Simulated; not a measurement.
# Preparing BaLiF3 (Pm-3m) as a host crystal, part 2 of 2

Aim: the runs on the perfect crystal BaLiF3 (Pm-3m) that a defect calculation needs first.

Plane-wave PAW DFT, PBEsol; single point of the host's primitive cell on a dense mesh; PAW set soft_1 (the session's first sound run).

So far: Set-up; Primitive cell on a dense mesh; Self-consistent run; Defect free supercell relaxed from its symmetric sites.

## Step 5: Defect free supercell relaxed from displaced atoms

This step: plane-wave PAW DFT, PBEsol; relaxation of the defect-free supercell from random displacements, a test of the host's stability; PAW set soft_1.

pristine.rattled/input.yaml reads:

```yaml
crystal:
  lattice:
    - [7.9170674401, 0.0, 0.0]
    - [0.0, 7.9170674401, 0.0]
    - [0.0, 0.0, 7.9170674401]
  atoms:
    - { symbol: Ba, position: [0.0, 0.0, 0.0] }
    - { symbol: Li, position: [0.25, 0.25, 0.25] }
    - { symbol: F, position: [0.0, 0.25, 0.25] }
    - { symbol: F, position: [0.25, 0.25, 0.0] }
    - { symbol: F, position: [0.25, 0.0, 0.25] }
    - { symbol: Ba, position: [0.0, 0.0, 0.5] }
    - { symbol: Li, position: [0.25, 0.25, 0.75] }
    - { symbol: F, position: [0.0, 0.25, 0.75] }
    - { symbol: F, position: [0.25, 0.25, 0.5] }
    - { symbol: F, position: [0.25, 0.0, 0.75] }
    - { symbol: Ba, position: [0.0, 0.5, 0.0] }
    - { symbol: Li, position: [0.25, 0.75, 0.25] }
    - { symbol: F, position: [0.0, 0.75, 0.25] }
    - { symbol: F, position: [0.25, 0.75, 0.0] }
    - { symbol: F, position: [0.25, 0.5, 0.25] }
    - { symbol: Ba, position: [0.0, 0.5, 0.5] }
    - { symbol: Li, position: [0.25, 0.75, 0.75] }
    - { symbol: F, position: [0.0, 0.75, 0.75] }
    - { symbol: F, position: [0.25, 0.75, 0.5] }
    - { symbol: F, position: [0.25, 0.5, 0.75] }
    - { symbol: Ba, position: [0.5, 0.0, 0.0] }
    - { symbol: Li, position: [0.75, 0.25, 0.25] }
    - { symbol: F, position: [0.5, 0.25, 0.25] }
    - { symbol: F, position: [0.75, 0.25, 0.0] }
    - { symbol: F, position: [0.75, 0.0, 0.25] }
    - { symbol: Ba, position: [0.5, 0.0, 0.5] }
    - { symbol: Li, position: [0.75, 0.25, 0.75] }
    - { symbol: F, position: [0.5, 0.25, 0.75] }
    - { symbol: F, position: [0.75, 0.25, 0.5] }
    - { symbol: F, position: [0.75, 0.0, 0.75] }
    - { symbol: Ba, position: [0.5, 0.5, 0.0] }
    - { symbol: Li, position: [0.75, 0.75, 0.25] }
    - { symbol: F, position: [0.5, 0.75, 0.25] }
    - { symbol: F, position: [0.75, 0.75, 0.0] }
    - { symbol: F, position: [0.75, 0.5, 0.25] }
    - { symbol: Ba, position: [0.5, 0.5, 0.5] }
    - { symbol: Li, position: [0.75, 0.75, 0.75] }
    - { symbol: F, position: [0.5, 0.75, 0.75] }
    - { symbol: F, position: [0.75, 0.75, 0.5] }
    - { symbol: F, position: [0.75, 0.5, 0.75] }
basis:
  ecutwfc: 420
  xc_grid: 2
hamiltonian:
  xc: pbesol
  pseudopotentials: { kind: paw, paw: { folder: soft_1 }, xc_functional: pbe }
kpoints:
  mp_grid: { grid: [1, 1, 1] }
scf:
  occupations: { method: fermi_dirac, width: 0.01 }
  max_iter: 80
output:
  forces: true
relax:
  f_tol: 0.01
  max_steps: 120
  random_displacement: { amplitude: 0.08, seed: 2879 }
checkpoint:
  write: "../pristine.rattled.run"
  compress: false
  write_wavefunctions: false
  write_every: 100000
```

Command:

```bash
$ dft run input.yaml --threads 4 --pin off --max-ram 15073MiB --backend cpu --events-out ev --progress --plain --runs-dir out
```

Numbers of over 12 decimals in the logs are rounded to 6 here.

Output:

```text
[...]
Crystal: 40 atoms, lattice volume = 496.241 Å³
Basis set: ecut = 420 eV, 9771 PW (Γ), exchange–correlation on 108×108×108 points (8 copies of the dense FFT grid, shifted against one another)
Bands: 176, of which v1, the nominal top of the filled ones, is band 136 counted from 1 (135 counted from 0)
Symmetry: 1 space group operations
k-points: 1
[...]
SCF iter   1: F=—  HF=-67832.666503 eV  |F-HF|=—  |Δ(HF+E_count)|=         —  Δρ=1.37e-1  dr2=8.32e1  ethr=3.10e-3  ⟨swp⟩=7.0  Hψ=819  notcnv=0  defer=25
[...]
SCF iter   9: F=-67809.714393 eV  HF=-67809.714394 eV  |F-HF|=1.14e-6  |Δ(HF+E_count)|=   2.00e-6  Δρ=2.34e-5  dr2=1.85e-6  ethr=9.19e-10  ⟨swp⟩=4.0  Hψ=522  notcnv=0
SCF 1 converged in 9 iterations: F = -67809.714393 eV  dr2 = 1.85e-6
[...]
relax step   1: F+E_penalty+E_count = -67809.71439253 eV  Δ(F+E_penalty+E_count) = +0.000e0 eV  max|allowed force component| = 5.368e-1 eV/Å  Δτ_max = 0.0000 Å  (9 SCF iters, dr2 threshold 2.50e-6 eV, accepted)
[... the SCF cycles and remarks between the steps are left out from here to the last step ...]
relax step   2: F+E_penalty+E_count = -67809.73120983 eV  Δ(F+E_penalty+E_count) = -1.682e-2 eV  max|allowed force component| = 7.973e-1 eV/Å  Δτ_max = 0.1968 Å  (7 SCF iters, dr2 threshold 1.80e-5 eV, accepted)
relax step   3: F+E_penalty+E_count = -67810.22598146 eV  Δ(F+E_penalty+E_count) = -4.948e-1 eV  max|allowed force component| = 2.096e-2 eV/Å  Δτ_max = 0.1201 Å  (6 SCF iters, dr2 threshold 3.97e-5 eV, accepted)
relax step   4: F+E_penalty+E_count = -67810.22599032 eV  Δ(F+E_penalty+E_count) = -8.858e-6 eV  max|allowed force component| = 2.097e-2 eV/Å  Δτ_max = 0.0000 Å  (4 SCF iters, accepted)
SCF iter   1: F=—  HF=-67810.227151 eV  |F-HF|=—  |Δ(HF+E_count)|=         —  Δρ=1.31e-3  dr2=2.58e-3  ethr=5.21e-5  ⟨swp⟩=5.0  Hψ=343  notcnv=0  defer=31
[...]
SCF iter   6: F=-67810.227361 eV  HF=-67810.227361 eV  |F-HF|=2.07e-8  |Δ(HF+E_count)|=   1.39e-7  Δρ=3.17e-6  dr2=2.63e-8  ethr=3.68e-11  ⟨swp⟩=4.0  Hψ=458  notcnv=0
SCF 5 converged in 6 iterations: F = -67810.227361 eV  dr2 = 2.63e-8
relax step   5: F+E_penalty+E_count = -67810.22736104 eV  Δ(F+E_penalty+E_count) = -1.371e-3 eV  max|allowed force component| = 1.612e-3 eV/Å  Δτ_max = 0.0170 Å  (6 SCF iters, accepted)
SCF converged after 6 iterations
Free energy (F): -67810.227361 eV
[...]
Internal energy: -67810.227361 eV  (E = F + TS)
E sigma→0 (E₀):  -67810.227361 eV
Fermi energy:    8.365239 eV
[...]
--- Forces (eV/Å), atoms counted from 1 ---
  atom   1  Ba    -0.00034663     0.00010019    -0.00029525
  atom   2  Li     0.00007350    -0.00055178    -0.00030322
  atom   3  F      0.00026306    -0.00025179    -0.00074452
  atom   4  F      0.00096359     0.00006597    -0.00019956
  atom   5  F      0.00002135     0.00034767     0.00050467
  atom   6  Ba    -0.00022789     0.00000362    -0.00035911
  atom   7  Li     0.00023133     0.00042483     0.00000837
  atom   8  F     -0.00008023    -0.00098711     0.00104398
  atom   9  F     -0.00039760     0.00028823     0.00033623
  atom  10  F      0.00161187    -0.00021752    -0.00000605
  atom  11  Ba    -0.00030391    -0.00000652    -0.00050358
  atom  12  Li    -0.00026611    -0.00004707    -0.00055287
  atom  13  F      0.00031314    -0.00008582    -0.00002268
  atom  14  F      0.00033889     0.00013674     0.00037761
  atom  15  F      0.00045910    -0.00024881    -0.00016101
  atom  16  Ba    -0.00050148    -0.00000452    -0.00047654
  atom  17  Li    -0.00055190    -0.00029975     0.00003101
  atom  18  F      0.00012944     0.00135229     0.00049054
  atom  19  F      0.00005862    -0.00031142    -0.00002766
  atom  20  F     -0.00102848     0.00034036     0.00055446
  atom  21  Ba    -0.00010862    -0.00005764    -0.00011432
  atom  22  Li    -0.00004276     0.00021333    -0.00025648
  atom  23  F      0.00013972    -0.00021647     0.00116603
  atom  24  F     -0.00035347     0.00055286     0.00042225
  atom  25  F      0.00077525    -0.00026703    -0.00007109
  atom  26  Ba    -0.00044257    -0.00007613     0.00002566
  atom  27  Li    -0.00029218    -0.00019075    -0.00040159
  atom  28  F     -0.00005231     0.00123632    -0.00028507
  atom  29  F      0.00107773    -0.00046297    -0.00017909
  atom  30  F     -0.00145336     0.00029352     0.00065272
  atom  31  Ba    -0.00041064     0.00001248    -0.00029016
  atom  32  Li    -0.00057709    -0.00001588    -0.00017372
  atom  33  F      0.00005336     0.00073077     0.00017926
  atom  34  F     -0.00007535    -0.00034919     0.00004173
  atom  35  F      0.00000240     0.00017730     0.00080803
  atom  36  Ba    -0.00051009    -0.00015094    -0.00020956
  atom  37  Li    -0.00055522    -0.00014275    -0.00070270
  atom  38  F      0.00029671    -0.00148833     0.00022285
  atom  39  F      0.00026184     0.00026904     0.00018844
  atom  40  F      0.00148826    -0.00018682    -0.00071722
  max |Σ_I F_I| component: 7.15e-5 eV/Å
--- Relaxed structure (5 steps of the walk, 5 accepted, 0 SCFs on fresh bases) ---
  F+E_penalty+E_count = -67810.22736104 eV   max|allowed force component| = 1.612e-3 eV/Å
  atoms:
    - { symbol: Ba, position: [0.000109, -0.000747, 0.000403] }
    - { symbol: Li, position: [0.250085, 0.249279, 0.250397] }
    - { symbol: F, position: [7.403026425188302e-5, 0.248835, 0.250713] }
    - { symbol: F, position: [0.249744, 0.249479, 0.000386] }
    - { symbol: F, position: [0.250522, -0.000753, 0.250139] }
    - { symbol: Ba, position: [0.000105, -0.000741, 0.500401] }
    - { symbol: Li, position: [0.250085, 0.249240, 0.750378] }
    - { symbol: F, position: [8.89584623351531e-5, 0.249947, 0.750040] }
    - { symbol: F, position: [0.250405, 0.249020, 0.500365] }
    - { symbol: F, position: [0.249376, -0.000735, 0.750601] }
    - { symbol: Ba, position: [0.000111, 0.499257, 0.000409] }
    - { symbol: Li, position: [0.250104, 0.749259, 0.250406] }
    - { symbol: F, position: [8.09320174765062e-5, 0.749697, 0.250262] }
    - { symbol: F, position: [0.250206, 0.749027, 0.000369] }
    - { symbol: F, position: [0.249634, 0.499269, 0.250616] }
    - { symbol: Ba, position: [0.000116, 0.499261, 0.500410] }
    - { symbol: Li, position: [0.250116, 0.749269, 0.750379] }
    - { symbol: F, position: [9.489266259191668e-5, 0.748553, 0.750490] }
    - { symbol: F, position: [0.249968, 0.749499, 0.500382] }
    - { symbol: F, position: [0.250787, 0.499245, 0.750133] }
    - { symbol: Ba, position: [0.500097, -0.000740, 0.000390] }
    - { symbol: Li, position: [0.750089, 0.249257, 0.250389] }
    - { symbol: F, position: [0.500078, 0.249708, 0.250032] }
    - { symbol: F, position: [0.750404, 0.248960, 0.000367] }
    - { symbol: F, position: [0.749619, -0.000733, 0.250656] }
    - { symbol: Ba, position: [0.500115, -0.000735, 0.500383] }
    - { symbol: Li, position: [0.750104, 0.249260, 0.750403] }
    - { symbol: F, position: [0.500088, 0.248551, 0.750692] }
    - { symbol: F, position: [0.749742, 0.249553, 0.500388] }
    - { symbol: F, position: [0.750806, -0.000751, 0.750089] }
    - { symbol: Ba, position: [0.500107, 0.499257, 0.000396] }
    - { symbol: Li, position: [0.750112, 0.749254, 0.250390] }
    - { symbol: F, position: [0.500090, 0.748789, 0.250499] }
    - { symbol: F, position: [0.749974, 0.749547, 0.000384] }
    - { symbol: F, position: [0.750523, 0.499251, 0.250078] }
    - { symbol: Ba, position: [0.500121, 0.499267, 0.500397] }
    - { symbol: Li, position: [0.750119, 0.749267, 0.750413] }
    - { symbol: F, position: [0.500088, 0.749973, 0.750248] }
    - { symbol: F, position: [0.750211, 0.748974, 0.500377] }
    - { symbol: F, position: [0.749386, 0.499266, 0.750693] }
```

Wall time 9.7 s (4 threads of Arm Neoverse V1, shared host); peak memory 0.6 GiB; 35 s of CPU time.

Step by step:

| step | energy less that of the first step (eV) | largest force component (eV/Å) |
| --- | --- | --- |
| 1 | 0.0000 | 0.5368 |
| 2 | -0.0168 | 0.7973 |
| 3 | -0.5116 | 0.0210 |
| 4 | -0.5116 | 0.0210 |
| 5 | -0.5130 | 0.0016 |

The relaxed structure:

```xyz
40
Lattice="7.9171 0.0000 0.0000 0.0000 7.9171 0.0000 0.0000 0.0000 7.9171" Properties=species:S:1:pos:R:3 pbc="T T T"
Ba    0.0009   -0.0059    0.0032
Li    1.9799    1.9736    1.9824
F     0.0006    1.9700    1.9849
F     1.9772    1.9751    0.0031
F     1.9834   -0.0060    1.9804
Ba    0.0008   -0.0059    3.9617
Li    1.9799    1.9733    5.9408
F     0.0007    1.9788    5.9381
F     1.9825    1.9715    3.9614
F     1.9743   -0.0058    5.9426
Ba    0.0009    3.9527    0.0032
Li    1.9801    5.9319    1.9825
F     0.0006    5.9354    1.9813
F     1.9809    5.9301    0.0029
F     1.9764    3.9527    1.9841
Ba    0.0009    3.9527    3.9618
Li    1.9802    5.9320    5.9408
F     0.0008    5.9263    5.9417
F     1.9790    5.9338    3.9616
F     1.9855    3.9526    5.9389
Ba    3.9593   -0.0059    0.0031
Li    5.9385    1.9734    1.9823
F     3.9591    1.9770    1.9795
F     5.9410    1.9710    0.0029
F     5.9348   -0.0058    1.9845
Ba    3.9594   -0.0058    3.9616
Li    5.9386    1.9734    5.9410
F     3.9592    1.9678    5.9433
F     5.9358    1.9757    3.9616
F     5.9442   -0.0059    5.9385
Ba    3.9594    3.9527    0.0031
Li    5.9387    5.9319    1.9824
F     3.9592    5.9282    1.9832
F     5.9376    5.9342    0.0030
F     5.9419    3.9526    1.9799
Ba    3.9595    3.9527    3.9617
Li    5.9387    5.9320    5.9411
F     3.9592    5.9376    5.9398
F     5.9395    5.9297    3.9615
F     5.9329    3.9527    5.9433
```

The relaxation ends 13 meV an atom lower than the displaced start, with a largest force component of 0.0016 eV/Å.

## Step 6: Outcome

| Quantity | Value |
| --- | --- |
| supercell relaxed in its symmetry less the displaced and relaxed one | 0.000 eV |
| energy an atom at the zone centre alone less that on the dense mesh | 0.010 eV |

**Reading.** Step 5: The energy fell by 0.513 eV from the randomly displaced start; against the sites as typed, F30 ends farthest off, by 0.01 Å, once the mean shift is taken out. The displaced cell ends within 0.01 eV of the symmetric one relaxed in its symmetry, so no lower structure shows in this supercell. All at zero temperature.

[Logs are printed without paths, hosts, clocks, repeated set-up lines and the standing remarks that a program may print on its own settings, such as how far it seeks lower states.]

[Hosts, paths, dates, database ids (printed as entryN), source tags and the programs' standing remarks are cut or masked in the printed files.]

[Runs of the host that timed out are not shown.]

[For some hosts the program warned that the k-mesh of the response run may be too coarse for force constants and the static dielectric constant; such warnings are not always shown.]
